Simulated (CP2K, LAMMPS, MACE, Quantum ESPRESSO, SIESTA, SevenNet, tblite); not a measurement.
# Pressure against volume in amorphous 29Ga2O3-71GeO2 (mol %) (86 atoms), tblite GFN1-xTB

Density of this cell: 4.62 g/cm³. The cell holds 86 atoms: 14 Ga, 17 Ge and 55 O. Its edges and angles: a = 10.359 Å, b = 10.359 Å, c = 10.359 Å, α = 90.0°, β = 90.0°, γ = 90.0°. 86 atoms (14 Fe, 17 Ge, 55 O) placed at random at 4.41 g/cm³, melted at 5000 K for 10 ps at fixed volume with the Morse and Coulomb pair potential with partial charges (Pedone, Malavasi, Menziani, Cormack and Segre, J. Phys. Chem. B 110, 11780 (2006)). Quenched from 5000 K to 300 K at 100 K/ps and fixed volume, held 5 ps, then minimised at fixed cell. Then Fe was replaced by Ga and the cell scaled by 1.006 (the potential has no terms for the new elements, so the cell is a start for a DFT relaxation). Then the atoms were relaxed with MACE MPA-0 medium in the fixed cell.

Calculated with tblite 0.8.0: tblite GFN1-xTB, tight binding with its own dispersion term; k-points Γ. The unchanged cell has V0 = 12.926 Å³ an atom and P0 = -1.938 GPa. It is scaled evenly, and MACE MPA-0 medium relaxes the atoms at each volume before the single point.

```
volume (Å³/atom)  pressure (GPa)
          12.150           1.568
          12.538               ?
          13.314          -3.287
          13.702          -4.013
```

**Question.** Fit a second-order expansion in ln V to the rows given and interpolate to the withheld row.

Worked fit:

To second order in u = ln(V/V0), P = P0 − B u + ½ B B′ u², with B the bulk modulus at V0 and B′ its pressure derivative. So v = (P − P0)/u is a line in u, with intercept −B and slope ½ B B′.

```
         u   v (GPa)
-0.0618754  -56.6558
 0.0295588  -45.6311
 0.0582689  -35.6125
```

With n = 3: mean u = 0.00865077, mean v = -45.9664, Σ(u − ū)² = 0.0078730, Σ(u − ū)(v − v̄) = 1.2746. Slope b = 1.2746 / 0.0078730 = 161.90; intercept a = v̄ − b ū = -47.367.

So B = 47.4 GPa and B′ = 2b/B = 6.8. At the withheld volume u = -0.03046, v = a + b u = -52.30 GPa, and P = P0 + u v.

Prediction at 12.538: -0.3448 GPa. The run gave -0.483 GPa, so the fit is high by 0.14 GPa (29 % of the value).

B′ = 6.8 rests on three points. Among the rows given, the largest miss of the fit is at 13.702, by 0.14 GPa (2.4 % of the range of the table).

Limits: Static cells at zero temperature, with the cell shape held. The atoms follow MACE MPA-0 medium, not this level's own minimum.

Wall times in the study that this comes from, which may hold more runs than are used here (Ga14Ge17O55, 86 atoms), on shared hosts:

| program | run | level | k-mesh | hardware | runs | wall time |
| --- | --- | --- | --- | --- | --- | --- |
| LAMMPS | preparing the cell | – | – | 1 thread of Arm Neoverse V1 | 1 | 14 s |

[Logs are printed without paths, hosts, clocks, repeated set-up lines and the standing remarks that a program may print on its own settings, such as how far it seeks lower states.]

[Hosts, paths, dates, database ids (printed as entryN), source tags and the programs' standing remarks are cut or masked in the printed files.]

[This study's Quantum ESPRESSO runs used version 7.5.]
